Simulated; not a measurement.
Entries from a set of simulations; values are calculated unless marked as measured.

## I-4 (COD entry) Al2CdS4, size series (56 atoms): geometry optimisation

The cell holds 56 atoms: 16 Al, 8 Cd and 32 S. Its edges and angles: a = 11.128 Å, b = 11.128 Å, c = 10.320 Å, α = 90.0°, β = 90.0°, γ = 90.0°. It derives from Al2CdS4 (I-4, COD entry), repeated 2×2×1. I-4 (COD entry) Al2CdS4 (cell 5.564, 5.564, 10.32, 90, 90, 90), 2 x 2 x 1 conventional cells; every coordinate displaced by a Gaussian of 0.08 A; then relaxed.

* method: Kohn-Sham DFT, PBE, PAW (set soft_2), plane waves
* program: unnamed code
* settings of one run: cutoff 420 eV, 1×1×1 k-mesh, Fermi-Dirac occupations, smearing width 0.05 eV
* cost: 3 runs, 45 s in all on 4 threads of Arm Neoverse V1, shared host (the runs of this entry)
* notes: One k-point samples the zone, so gaps and level spacings can miss the band edges. Only the Γ point is sampled, in a cell whose shortest periodic width is 10 Å.
* energy change in the relaxation: -160.8 meV/atom
* r.m.s. displacement: 0.184 Å
* largest displacement: 0.342 Å
* free energy per atom: -1849.2079 eV/atom
* density: 3.063 g/cm³
* pressure: 1.106 GPa
* r.m.s. force component: 0.00314 eV/Å
* spacing of highest filled and lowest empty level: 2.818 eV
* wall time of the 3 DFT runs: 45 s

Relaxation lowers the energy by 161 meV/atom and moves atoms by 0.18 Å r.m.s.; the r.m.s. force component goes from 1.2 to 0.0031 eV/Å, the pressure goes from 0.89 to 1.1 GPa, and the gap from 2.13 to 2.82 eV. By the final cutoffs 0 of 95 bonded pairs parted and 1 joined. First to last step the energy falls by 9.007 eV; the largest move, 0.34 Å, is that of S12.

[Hosts, paths, dates, database ids (printed as entryN), source tags and the programs' standing remarks are cut or masked in the printed files.]
